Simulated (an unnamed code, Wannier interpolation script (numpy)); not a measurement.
# CoO: Hall response under strain, part 2 of 2

How sensitive is the Hall response of CoO to the lattice?

unnamed code; PBE, plane waves, spinors with spin–orbit coupling; Wannier interpolation.

So far. Step 5 (Self-consistent run, the unnamed code): The run ends ferromagnetic, in the typed pattern. Step 6 (Overlaps and projections): The run wrote the overlaps, projections and energies for the next step.

## 7. Sums over the zone

Level of this step: Wannier interpolation of PBE plane-wave DFT on spinors with spin-orbit coupling, norm-conserving fully relativistic potentials; rigid bands, intrinsic parts; majority spin along the axis (Wannier interpolation script (numpy)).

The script again builds its own model from the overlaps and sums it.

Input file berry.in:

```
seed = w
model = projections
fermi_energy = 14.14111
temperature = 200
threads = 2
electrons = 15
moments = -0.000 0.000 2.526  -0.000 -0.000 0.650
meshes = 24 24 24  54 54 54  84 84 84
reduce_mesh = true
outer_window = -6.24 27.93
frozen_window = -6.24 15.51
subspace_iterations = 15
spread_steps = 150
start = atomic
broadening = 0.1
plane = -0.5 -0.0 -0.5  1 0 0  0 0 1
plane_points = 61
node_window = 0.2
node_mesh = 14
tight_binding_limit = true
bands_file = bands.tsv
path = 0 0 0  0 0.5 0.5  0.25 0.75 0.5  0 0.5 -0  0 0 0  0.5 0.5 0
check_window = 1.37
```

Command:

```console
python berry.py berry.in
```

Numbers of over 12 decimals in the logs are rounded to 6 here.

Log:

```text
Wannier interpolation of Berry-phase quantities

 bands 34, functions 20, k-points 216 (6 6 6), neighbours 10
 states in the outer window: 20 to 25; frozen: 16 to 19
 subspace: Omega_I = 12.0411 A^2 after 15 iterations; least singular value of the projections 4.21e-01; spread descent 17 steps; share on the trial orbitals 0.9945
 total spread 14.0646 A^2
   n      centre (A)                     spread (A^2)
   1    0.0000    0.0000    0.0000     1.8333
   2    0.0000    0.0000    0.0000     1.9709
   3    0.0000    0.0000    0.0000     0.4132
   4    0.0000    0.0000    0.0000     0.4625
   5    0.0000    0.0000    0.0000     0.4751
   6    0.0000    0.0000    0.0000     0.5387
[...]
sums are averaged over 16 operations of the point group (8 with time reversal)
 Fermi level of the model for 15 electrons at 200 K: 14.1436 eV (+2 meV from the typed one)

 bands on the path within 1.37 eV of the Fermi level: miss against the run's own, r.m.s. 5.3 meV, largest 53 meV (698 levels)
 model ready after 8 s

 anomalous Hall conductivity at the Fermi level (S/cm)
   mesh            T = 0: yz          zx          xy    |  T: yz          zx          xy       seconds   points summed
   24   24   24          0.0         0.0     -1188.2  |         0.0         0.0     -1021.9       5.8     13824
   54   54   54          0.0         0.0     -1199.8  |         0.0         0.0     -1024.2       6.8     16200
   84   84   84          0.0         0.0     -1203.5  |         0.0         0.0     -1024.7      21.7     52704
 mesh 24 24 24: spin Hall z:xy x:yz y:zx    -535.5     -22.2      56.2; orbital    -607.8   -1055.5   -1029.9; Nernst   0.000   0.000   0.899
 mesh 54 54 54: spin Hall z:xy x:yz y:zx    -536.2     -22.3      56.1; orbital    -607.9   -1056.8   -1029.2; Nernst   0.000   0.000   0.759
 mesh 84 84 84: spin Hall z:xy x:yz y:zx    -536.1     -22.3      56.2; orbital    -608.4   -1056.3   -1028.8; Nernst   0.000   0.000   0.790
 without the off-diagonal position elements, mesh 54 54 54, at T:         0.0         0.0     -1027.2
 largest part removed by the averaging on the shifted mesh 24 24 24 (noise of model and mesh): ahc 0, shc 1, ohc 27

 at the Fermi level, T = 200 K: states below 15.000, density of states 3.613 /eV a cell
 anomalous Nernst conductivity yz zx xy (A/(m K)):     0.000     0.000     0.790
 plasma energies xx yy zz (eV):    2.417    2.417    2.176
 spin moment of the model (muB):    0.000    0.000    2.986
 orbital moment about the atoms (muB):   0.0000   0.0000   0.1945
 spin Hall conductivity ((hbar/e) S/cm); rows current, columns field
   x         0.0        0.0        0.0
             0.0        0.0      -22.3
             0.0      -56.2        0.0
   y         0.0        0.0       22.3
             0.0        0.0        0.0
            56.2        0.0        0.0
   z         0.0     -536.1        0.0
           536.1        0.0        0.0
             0.0        0.0        0.0
 orbital (atom-centred) Hall conductivity ((hbar/e) S/cm); rows current, columns field
   x         0.0        0.0        0.0
             0.0        0.0    -1056.3
             0.0     1028.8        0.0
   y         0.0        0.0     1056.3
             0.0        0.0        0.0
         -1028.8        0.0        0.0
   z         0.0     -608.4        0.0
           608.4        0.0        0.0
             0.0        0.0        0.0
[...]
curvature map on 61 x 61 points: largest |Omega| x y z (A^2)       75.7       64.8      167.8

 touching points of neighbouring bands within 0.2 eV: 40 found (3 s; the search isn't exhaustive)
    k (fractional)              lower band  E-EF (eV)  Chern number
   0.0057   0.0057   0.0016       17       0.024 line or unresolved
  -0.2847   0.0117  -0.2730       15       0.112 line or unresolved
   0.0117  -0.2847  -0.2730       15       0.112 line or unresolved
  -0.3575   0.0832  -0.2743       15       0.154 line or unresolved
   0.0832  -0.3575  -0.2743       15       0.154 line or unresolved
  -0.1370  -0.4867   0.3762       15       0.095 line or unresolved
  -0.4867  -0.1370   0.3762       15       0.095 line or unresolved
  -0.3447  -0.0648  -0.4095       15       0.155 line or unresolved
  -0.0648  -0.3447  -0.4095       15       0.155 line or unresolved
   0.0159   0.2907   0.3065       15       0.120 line or unresolved
   0.2907   0.0159   0.3065       15       0.120 line or unresolved
   0.2274  -0.1417   0.0857       15      -0.058 line or unresolved
  -0.1417   0.2274   0.0857       15      -0.058 line or unresolved
   0.3617   0.0883   0.4500       15       0.153 line or unresolved
   0.0883   0.3617   0.4500       15       0.153 line or unresolved
  -0.0064  -0.0064  -0.0027       17       0.024 line or unresolved
  -0.1334  -0.2033  -0.3367       15      -0.150 line or unresolved
  -0.2033  -0.1334  -0.3367       15      -0.150 line or unresolved
  -0.0490   0.3327   0.2837       15       0.154 line or unresolved
   0.3327  -0.0490   0.2837       15       0.154 line or unresolved
   0.2334   0.1443   0.3777       15      -0.038 line or unresolved
   0.1443   0.2334   0.3777       15      -0.038 line or unresolved
   0.4342  -0.1264   0.3078       15       0.117 line or unresolved
  -0.1264   0.4342   0.3078       15       0.117 line or unresolved
   0.1360  -0.4770  -0.3410       15       0.097 line or unresolved
  -0.4770   0.1360  -0.3410       15       0.097 line or unresolved
  -0.1234  -0.4247   0.4519       15       0.122 line or unresolved
  -0.4247  -0.1234   0.4519       15       0.122 line or unresolved
  -0.1510   0.4501  -0.1008       14      -0.168 line or unresolved
   0.4501  -0.1510  -0.1008       14      -0.168 line or unresolved
   0.4501  -0.4491  -0.3989       14      -0.168 line or unresolved
  -0.4491   0.4501  -0.3989       14      -0.168 line or unresolved
  -0.2502   0.1550  -0.0952       15       0.012 line or unresolved
   0.1550  -0.2502  -0.0952       15       0.012 line or unresolved
  -0.2524  -0.1572  -0.4097       15       0.019 line or unresolved
  -0.1572  -0.2524  -0.4097       15       0.019 line or unresolved
   0.2603   0.1713   0.4315       15       0.040 line or unresolved
   0.1713   0.2603   0.4315       15       0.040 line or unresolved
  -0.1429   0.2303   0.0874       15      -0.049 line or unresolved
   0.2303  -0.1429   0.0874       15      -0.049 line or unresolved

 done after 53 s
```

Run time: 54 s. Hardware: 2 threads of Arm Neoverse V1, shared host; peak memory 0.34 GiB.

The model follows the run's bands within 1.37 eV of the Fermi energy to 5.3 meV r.m.s. and 53 meV at worst, inside the 50 and 400 meV that were set as limits.

On the meshes from coarse to fine the Hall conductivity along the spin axis at 200 K reads -1022, -1024 and -1025 S/cm. The last step changes it by under 1 %, so at the Fermi energy the sum has settled for this model.

On the meshes from coarse to fine the spin Hall component z:xy at 200 K reads -536, -536 and -536 (hbar/e) S/cm. The last step changes it by under 1 %, so at the Fermi energy the sum has settled for this model.

## 8. The other members

The remaining members follow the same steps, on meshes that follow the cell. Their meshes and the values on the three meshes of the zone sum are listed; a run whose values don't stand shows the reason.

| run | SCF mesh | Wannier mesh | finest sum | net moment (μB) | Hall value where the run is magnetic, else spin Hall, on the three meshes |
| --- | --- | --- | --- | --- | --- |
| volume strain +0.030 | 8×8×8 | 6×6×6 | 84×84×84 | 2.99 | -948, -948, -948 |
| axial strain -0.040 | 8×8×8 | 6×6×6 | 84×84×84 | 2.93 | -113, -112, -108 |
| volume strain -0.060 | 9×9×9 | 6×6×6 | 84×84×84 | 2.86 | -766, -744, -784 |

## 9. Trends

| run | Hall conductivity along the spin axis (S/cm) | spin Hall conductivity ((hbar/e) S/cm) | miss along the path near the Fermi energy, r.m.s. (eV) | core-minutes |
| --- | --- | --- | --- | --- |
| unstrained | -946 | -476 | 0.00533 | 3.8 |
| axial strain +0.020 | -1025 | -536 | 0.00535 | 3.9 |
| volume strain +0.030 | -948 | -476 | 0.00462 | 4.0 |
| axial strain -0.040 | -108 | -80 | 0.00543 | 6.8 |
| volume strain -0.060 | -784 | -479 | 0.00456 | 4.4 |

The runs together. Anomalous Hall conductivity against shift of the Fermi energy, zero at the neutral filling:

| shift of the Fermi energy (eV) | unstrained (S/cm) | axial strain +0.020 (S/cm) | volume strain +0.030 (S/cm) | axial strain -0.040 (S/cm) | volume strain -0.060 (S/cm) |
| --- | --- | --- | --- | --- | --- |
| -1.4 | 10.00 | 9.50 | -14.4 | -30.6 | -7.40 |
| -1.2 | -7.60 | -39.5 | -26.0 | -7.20 | 72.8 |
| -1.0 | 47.7 | 49.8 | 50.2 | 51.2 | 44.1 |
| -0.8 | -31.4 | -63.8 | -34.7 | -24 | 74.5 |
| -0.6 | -48.1 | -127 | -67.1 | -26.4 | 32.0 |
| -0.4 | 127 | -98.4 | 95.8 | 72.1 | 131 |
| -0.2 | -78.3 | -152 | -111 | 77.7 | 95.1 |
| 0.0 | -946 | -1025 | -948 | -109 | -784 |
| 0.2 | -54.3 | -54.9 | -30.1 | -346 | -74.4 |
| 0.4 | 28.1 | 19 | 29.5 | -29.1 | 31.1 |
| 0.6 | 46.3 | 31.2 | 45.3 | 14.7 | 36.7 |
| 0.8 | 64 | 42.5 | 68.7 | 34.1 | 52.5 |
| 1.0 | 116 | 60.3 | 130 | 137 | 65.9 |
| 1.2 | 56.1 | 35.2 | 64.5 | 44.1 | 231 |
| 1.4 | 38.8 | 38.3 | 74.3 | 99.3 | 44.3 |

## 10. Outcome

- Hall conductivity along the spin axis, unstrained: -946 S/cm
- Hall conductivity along the spin axis, axial strain +0.020: -1025 S/cm
- Hall conductivity along the spin axis, volume strain +0.030: -948 S/cm
- Hall conductivity along the spin axis, axial strain -0.040: -108 S/cm
- Hall conductivity along the spin axis, volume strain -0.060: -784 S/cm

The Hall conductivity along the spin axis spans 89 % of its largest size. Atoms moved with the cell and were not relaxed. The net moments of the self-consistent runs, an atom, are 1.49 μB (unstrained), 1.48 μB (axial strain +0.020), 1.49 μB (volume strain +0.030), 1.47 μB (axial strain -0.040) and 1.43 μB (volume strain -0.060). The last mesh step of the sums reaches 39 S/cm, and differences under that aren't resolved. Axial strain changes the main axis by the stated share at fixed volume. Only the intrinsic part is computed; wherever there are carriers, scattering adds side-jump and skew parts of either sign. The typed magnetic state was kept; it was not shown to be the lowest, and a real sample may order otherwise. Without a Hubbard U, semilocal functionals describe the d shells of such compounds poorly.

[Logs and program files are shortened in this print: banners, set-up blocks, solver, clock and traceback lines can be left out without a mark of their own.]

[Logs are printed without paths, hosts, clocks, repeated set-up lines and the standing remarks that a program may print on its own settings, such as how far it seeks lower states.]

[Hosts, paths, dates, database ids (printed as entryN), source tags and the programs' standing remarks are cut or masked in the printed files.]

[Where a cell is said to come from a database of computed structures, the database is the Materials Project.]

[Lattice constants of own cells that a recipe calls measured were typed without a cited source.]
